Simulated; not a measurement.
# Charge state 0 of V_H (site 1) in BeH2 (Ibam), part 2 of 2

Aim: the structure, spin and electronic states of V_H (site 1) in BeH2 (Ibam) with charge 0. The model is a cell of 36 host atoms with 1 H taken out.

Plane-wave PAW DFT, PBEsol; relaxation and single points of a defect supercell.

So far: Set-up; Relaxing the atoms, PBEsol.

### Step 3. Single point on the relaxed structure

Level of this step: plane-wave PAW DFT, PBEsol; single point of a neutral defect supercell on the structure relaxed with PBEsol.

Defect states can disperse in a cell of this size, so the energy is taken again at a 2×2×2 shifted mesh, on the relaxed structure. This run also reports how far each state near the gap is spread, and the spin density at the nuclei.

The sampling is now a 2×2×2 shifted mesh.

Input file q0_M1.point/input.yaml:

```yaml
crystal:
  checkpoint: "../q0_M1.relax_smeared.run"
  host: checkpoint
basis:
  ecutwfc: 420
  xc_grid: 2
hamiltonian:
  xc: pbesol
kpoints:
  mp_grid: { grid: [2, 2, 2], shift: [0.5, 0.5, 0.5] }
magnetization:
  spin_polarized: true
  initial_magnetization: 1
  spin_locking: { lock_magnetization: hard }
scf:
  occupations: { method: fermi_dirac, width: 0.01 }
  max_iter: 80
output:
  forces: true
  eigenvalues: true
  charged_corrections:
    epsilon: [3.63, 3.74, 3.59]
    static_epsilon: [4.37, 5.16, 5.26]
    defect_position: [0.415093, 0.064445, 0.756454]
  eigenstates: { localisation: true }
  populations: true
  efg: {}
  band_densities: [{ bands: [v1, v1] }, { bands: [c1, c1] }]
  write_density: true
  write_potential: true
  volumetric_format: npy
checkpoint:
  read: "../q0_M1.relax_smeared.run"
  write: "../q0_M1.point.run"
  compress: false
  write_wavefunctions: false
  write_every: 100000
```

Run with:

```console
$ dft run input.yaml --threads 4 --pin off --max-ram 7536MiB --backend cpu --events-out ev --progress --plain --runs-dir out
```

Numbers of over 12 decimals in the logs are rounded to 6 here.

Log:

```text
[...]
crystal.checkpoint: the structure is that of <dir>, a `relax` run, at its step 14: its result, under pbesol at a charge of 0 e; 35 atoms read, 0 with a starting moment; crystal.structure_sha256 for this input is
[...]
Crystal: 35 atoms, lattice volume = 263.603 Å³
Basis set: ecut = 420 eV, 5163 PW (Γ), exchange–correlation on 108×90×90 points (8 copies of the dense FFT grid, shifted against one another)
Bands: 59, of which v1, the nominal top of the filled ones, is band 24 counted from 1 (23 counted from 0)
Symmetry: 1 space group operations
[...]
k-points: 4 of 8 (time reversal used)
[...]
Starting moments: Σ|m| = 1 μB on 35 of 35 sites; this step starts from the density that it was given
[...]
iter 1 solved again at ethr=1.03e-4 eV; its pass at ethr=3.10e-3 eV (dr2=4.85e-2 eV) is discarded
[...]
SCF iter   6: F=-1443.509081 eV  HF=-1443.509081 eV  |F-HF|=2.55e-9  |Δ(HF+E_count)|=   2.65e-7  Δρ=9.00e-7 (↑9.00e-7 ↓8.47e-7)  dr2=1.13e-8  dr2_m=2.79e-10  M=1.000 μB ∫|m|=1.038 μB  ethr=2.13e-10  ⟨swp⟩=12.4  Hψ=2595  notcnv=0
SCF 1 converged in 6 iterations: F = -1443.509081 eV  dr2 = 1.13e-8
[...]
SCF converged after 6 iterations
Stability checked in part: among states of this total moment the steps that led to this state did not find it unstable. No probe was made; neither looks for a lower state of another moment (fixed_total_moment; see scf.lower_state_search)
Magnetization: 1.0000 μB (24.0000 up, 23.0000 down)
Absolute magnetization: 1.0380 μB (∫|ρ↑−ρ↓|, with the PAW one-centre terms)
[...]
Per-site moments (μB) at R_I (Å): [(0.043550, 0.590014), (0.000737559, 0.591197), (0.041834, 0.587014), [... 32 left out ...]
Free energy (F): -1443.509081 eV
[...]
Internal energy: -1443.509081 eV  (E = F + TS)
E sigma→0 (E₀):  -1443.509081 eV
Fermi energy:    1.887298 (↑ 2.910923, ↓ 0.736270) eV
[...]
--- Forces (eV/Å), atoms counted from 1 ---
  atom   1  Be    -0.12634094     0.14959285     0.40958518
  atom   2  Be    -0.02221496    -0.01107001    -0.43761442
  atom   3  Be     0.15540431    -0.17071387    -0.11509363
  [... 4 atoms left out ...]
  atom   8  H     -0.03505243    -0.05885673    -0.00407477
  [... 1 atom left out ...]
  atom  10  H     -0.09697284     0.10565808     0.08136545
  [... 3 atoms left out ...]
  atom  14  H      0.16061192    -0.11514186    -0.15135425
  [... 2 atoms left out ...]
  atom  17  H      0.24550999    -0.11502341    -0.05045834
  [... 11 atoms left out ...]
  atom  29  H     -0.13553897     0.10495075     0.02169006
  atom  30  H     -0.20429335     0.04165366     0.02821531
  [... 1 atom left out ...]
  atom  32  H      0.07568670    -0.08102186    -0.08598209
  [... 2 atoms left out ...]
  atom  35  H      0.19251064    -0.05983384     0.00618287
  max |Σ_I F_I| component: 1.36e-5 eV/Å
--- PAW observables at the nuclei: V_zz in 10²¹ V/m², potentials from the cell's mean, atoms counted from 1 ---
  atom   1  Be V_zz =    +0.273785   η = 0.8241   by run symmetry: allowed
            electrostatic potential = -235.887654 V   contact ρ = 235.866101 e/Å³   contact ρ_s (e/Å³): all electrons +0.452269, valence +0.521554
  [... 2 lines on atoms farther from the defect left out ...]
  atom   3  Be V_zz =    +0.258577   η = 0.0287   by run symmetry: allowed
[...]
atom   8  H  V_zz =    +1.140749   η = 0.4669   by run symmetry: allowed
[...]
atom  10  H  V_zz =    +1.034724   η = 0.6495   by run symmetry: allowed
[...]
atom  14  H  V_zz =    +1.122665   η = 0.5016   by run symmetry: allowed
[...]
atom  17  H  V_zz =    +0.953427   η = 0.6828   by run symmetry: allowed
[...]
atom  29  H  V_zz =    +1.182383   η = 0.4975   by run symmetry: allowed
[...]
atom  30  H  V_zz =    +1.473872   η = 0.3664   by run symmetry: allowed
[...]
atom  32  H  V_zz =    +1.107400   η = 0.5737   by run symmetry: allowed
[...]
atom  35  H  V_zz =    +1.054200   η = 0.5514   by run symmetry: allowed
[...]
--- Band table (eV; the first three rows and the last of 8) ---
[...]
[... further k-points left out ...]
--- Löwdin populations: 35 sites ---
  site symbol       q [e]    m [muB]
     0     Be      0.7414     0.2070
     1     Be      0.5918     0.0022
     2     Be      0.7292     0.2179
  [... 4 atoms left out ...]
     7      H      1.5812    -0.0021
  [... 1 atom left out ...]
     9      H      1.5617     0.0168
  [... 3 atoms left out ...]
    13      H      1.5736     0.0013
  [... 2 atoms left out ...]
    16      H      1.5671     0.0137
  [... 11 atoms left out ...]
    28      H      1.5845     0.0006
    29      H      1.6016     0.0108
  [... 1 atom left out ...]
    31      H      1.5694     0.0003
  [... 2 atoms left out ...]
    34      H      1.5733     0.0006
  spilling = 0.071208 (of n_electrons = 47.000000)
--- Band densities, each state counted as filled ---
  window                                       electrons  max residual (eV)  cut levels
  bands: [v1, v1]                    1.000000 + 1.000000             6.6e-5           0
  bands: [c1, c1]                    1.000000 + 1.000000             3.5e-4           0
```

The job ended after 7.3 s (4 threads of Arm Neoverse V2, shared host; peak memory 0.69 GiB; 27 s of CPU time).

Under PBEsol at a 2×2×2 shifted mesh the largest force component on this structure is 0.48 eV/Å, so it isn't at rest in these settings.

States next to the filling edge at the first k-point, on the run's own zero (eigenstates.tsv). The participation number counts the atoms that a state is spread over, of 35; bands count from 0.

```csv
spin,band,energy (eV),occupation,participation,largest share on,share
down,17,-1.864,1.00,23.3,H17,0.10
down,18,-1.720,1.00,21.4,H11,0.09
down,19,-1.661,1.00,19.3,H7,0.13
down,20,-1.635,1.00,21.0,H24,0.11
down,21,-1.437,1.00,16.8,H35,0.09
down,22,-1.200,1.00,20.7,H12,0.10
down,23,2.850,0.00,7.2,Be1,0.25
down,24,4.896,0.00,31.7,H29,0.06
down,25,4.999,0.00,30.9,H16,0.05
down,26,5.092,0.00,32.0,H11,0.05
down,27,5.194,0.00,31.4,H28,0.05
up,18,-1.748,1.00,21.7,H11,0.09
up,19,-1.691,1.00,19.4,H7,0.13
up,20,-1.672,1.00,23.0,H24,0.10
up,21,-1.451,1.00,16.2,H35,0.09
up,22,-1.238,1.00,21.5,H14,0.09
up,23,1.243,1.00,5.6,Be3,0.29
up,24,4.828,0.00,32.8,H29,0.05
up,25,4.929,0.00,31.1,H12,0.05
up,26,5.032,0.00,32.1,H13,0.05
up,27,5.091,0.00,30.6,Be21,0.05
up,28,5.169,0.00,31.8,Be3,0.06
```

Under PBEsol at the first k-point of a 2×2×2 shifted mesh, the highest filled state is spin up, spread over 6 of 35 atoms, and the lowest empty one, 1.61 eV above it, is spin down, spread over 7 of 35 atoms.

Löwdin populations of the atoms near the centre, and their excess over far atoms of the same element, which can also hold differences between inequivalent host sites (the log counts sites from 0):

```csv
atom,distance from the centre (Å),electrons,excess
Be1,1.44,0.741,0.155
Be3,1.54,0.729,0.143
H8,1.94,1.581,0.001
H30,2.21,1.602,0.022
H10,2.27,1.562,-0.018
H17,2.40,1.567,-0.013
H35,2.48,1.573,-0.007
H29,2.55,1.585,0.005
```

The largest moments in the atoms' spheres: Be1 0.04, Be3 0.04, H15 0.01, H16 0.01, H28 0.00, H9 0.00 μB.

Contact couplings A = (2/3) μ0 ge μB gN μN ρs / (2S h), for each element's most abundant magnetic isotope:

```csv
atom,isotope,distance from the centre (Å),contact spin density (e/Å³),A (MHz)
Be3,9Be,1.54,0.454,-42.3
Be1,9Be,1.44,0.452,-42.1
H15,1H,2.58,0.0485,32.1
H16,1H,4.13,0.0237,15.7
H28,1H,4.27,0.0229,15.2
H9,1H,3.41,0.0206,13.7
H8,1H,1.94,-0.0149,-9.9
H25,1H,4.17,0.0147,9.7
H11,1H,2.76,0.00886,5.9
H17,1H,2.40,0.00858,5.7
```

Spin density in the ab plane at fractional z = 0.756, through the centre, with atoms of Be and H within 0.45 Å of it.

Ten even steps from '_' (0.00 e/Å³) to '@' (0.17 e/Å³), each cell a mean:
```
__________::==%%@@##--..____________________
__________..::==**++--..____________________
______________........______________________
____________________________________________
____________________________________________
____________________________________________
____________________________________________
____________________________________________
____________________________________________
____......__________________________________
____....::..________________________________
______........::..__________________________
__________..==++--..________________________
________..==%%%%++--..______________________
________..==%%@@##==::..____________________
________..--##@@%%**--..____________________
```
Columns run along a (8.0 Å), rows up along b (6.1 Å). Atoms in or near the plane, at fractional coordinates: Be at (0.24, 0.23), H at (0.33, 0.40), H at (0.04, 0.67), Be at (0.75, 0.24), Be at (0.90, 0.83), H at (0.82, 0.43), H at (0.72, 0.81), H at (0.92, 0.06).

Valence density in the ab plane at fractional z = 0.756, through the centre, with atoms of Be and H within 0.45 Å of it. It is the smooth field of the valence electrons, not physical close to the nuclei.

Ten even steps from '_' (0.0 e/Å³) to '@' (1.4 e/Å³), each cell a mean:
```
..____________....______________......::--::
____________..........______..::::::........
..______..................__..--++--::......
::::......::::::....----::....::==--::....::
++==::....::::......::==--::....::::......--
====::..........____..::::::..........____..
..::............________..............______
________....::..______________..::==--..____
________..::====..____________..--##%%--____
________..::++**--____________..::++##--____
______......--==::__________......::--::____
____......__......________......__......____
______....____..____________....__........__
________........________________....--==--..
__________......__________________..--##@@--
..__________......________________..::==%%==
```
Columns run along a (8.0 Å), rows up along b (6.1 Å). Atoms in or near the plane, at fractional coordinates: Be at (0.24, 0.23), H at (0.33, 0.40), H at (0.04, 0.67), Be at (0.75, 0.24), Be at (0.90, 0.83), H at (0.82, 0.43), H at (0.72, 0.81), H at (0.92, 0.06).

Electrostatic potential energy in the ab plane at fractional z = 0.756, through the centre, with atoms of Be and H within 0.45 Å of it. With pseudopotentials it is smooth inside the atoms' cores, unlike the true potential.

Values in eV, 9 rows by 16 columns, each cell a mean:
```
  3   5   5   5   2  -4  -9  -2   4   5   4   3   2  -4 -12  -5
 -1   3   2   2   1  -7 -23 -14   0   3   0  -5  -4  -6 -25 -19
 -6  -1  -7 -14  -5   0  -3  -4  -3   0  -9 -16  -5   1  -2  -5
  0   0  -5 -18 -11   1   4   4   3   2  -3 -13  -7   1   4   4
  5   4   3   0  -2  -2   4   6   6   5   3   1  -7 -14   3   5
  5   4  -1  -6  -6 -14   2   6   6   4  -1  -8  -9 -16   1   5
  5   3 -10 -31 -27  -6   3   6   6   4  -6 -30 -31 -11   3   5
  5   5  -1 -17 -24  -9   3   5   6   5   2 -11 -22 -11  -7   1
  4   6   5   3   0   0   3   5   6   6   5   3   1   0 -20 -16
```
Columns run along a (8.0 Å; values clipped at the 3rd and 97th percentile), rows up along b (6.1 Å). Atoms in or near the plane, at fractional coordinates: Be at (0.24, 0.23), H at (0.33, 0.40), H at (0.04, 0.67), Be at (0.75, 0.24), Be at (0.90, 0.83), H at (0.82, 0.43), H at (0.72, 0.81), H at (0.92, 0.06).

### Step 4. Results

```json
{
 "charge": "0",
 "total moment": "1.00 μB, locked in the input",
 "energy gained in the first finished relaxation of this state as set up": "0.34 eV, from the randomly displaced start",
 "largest displacement from the ideal sites": "0.54 Å",
 "atoms nearest to the centre": "Be 1.44, Be 1.54, H 1.94, H 2.21, H 2.27, H 2.40 Å",
 "highest filled state at the first k-point": "spin up, spread over 6 of 35 atoms",
 "lowest empty state at the first k-point": "1.61 eV above it, spin down, spread over 7 of 35 atoms"
}
```

At charge 0 the cell relaxes by 0.34 eV from its start (a figure that depends in part on that start) in its first finished relaxation; after the last one (PBEsol) atoms stand up to 0.54 Å from the ideal sites; at the first k-point the highest filled state is spread over 6 of 35 atoms and the lowest empty one lies 1.61 eV above it. place-levels (PBEsol) holds charge 0 at 1 μB. The energy fell by 0.337 eV from the randomly displaced start; against the sites as typed, H12 ends farthest off, by 0.54 Å, once the mean shift is taken out. Keep in mind: the images are only 6.1 Å apart; PBEsol makes the gap too small and tends to spread out bound carriers; force components of up to 0.48 eV/Å remain in a run at the final settings.

[Logs are printed without paths, hosts, clocks, repeated set-up lines and the standing remarks that a program may print on its own settings, such as how far it seeks lower states.]

[Hosts, paths, dates, database ids (printed as entryN), source tags and the programs' standing remarks are cut or masked in the printed files.]

[A defect's name tells the site on which it was built; relaxed atoms can leave that site.]

[For some hosts the program warned that the k-mesh of the response run may be too coarse for force constants and the static dielectric constant; such warnings are not shown here.]
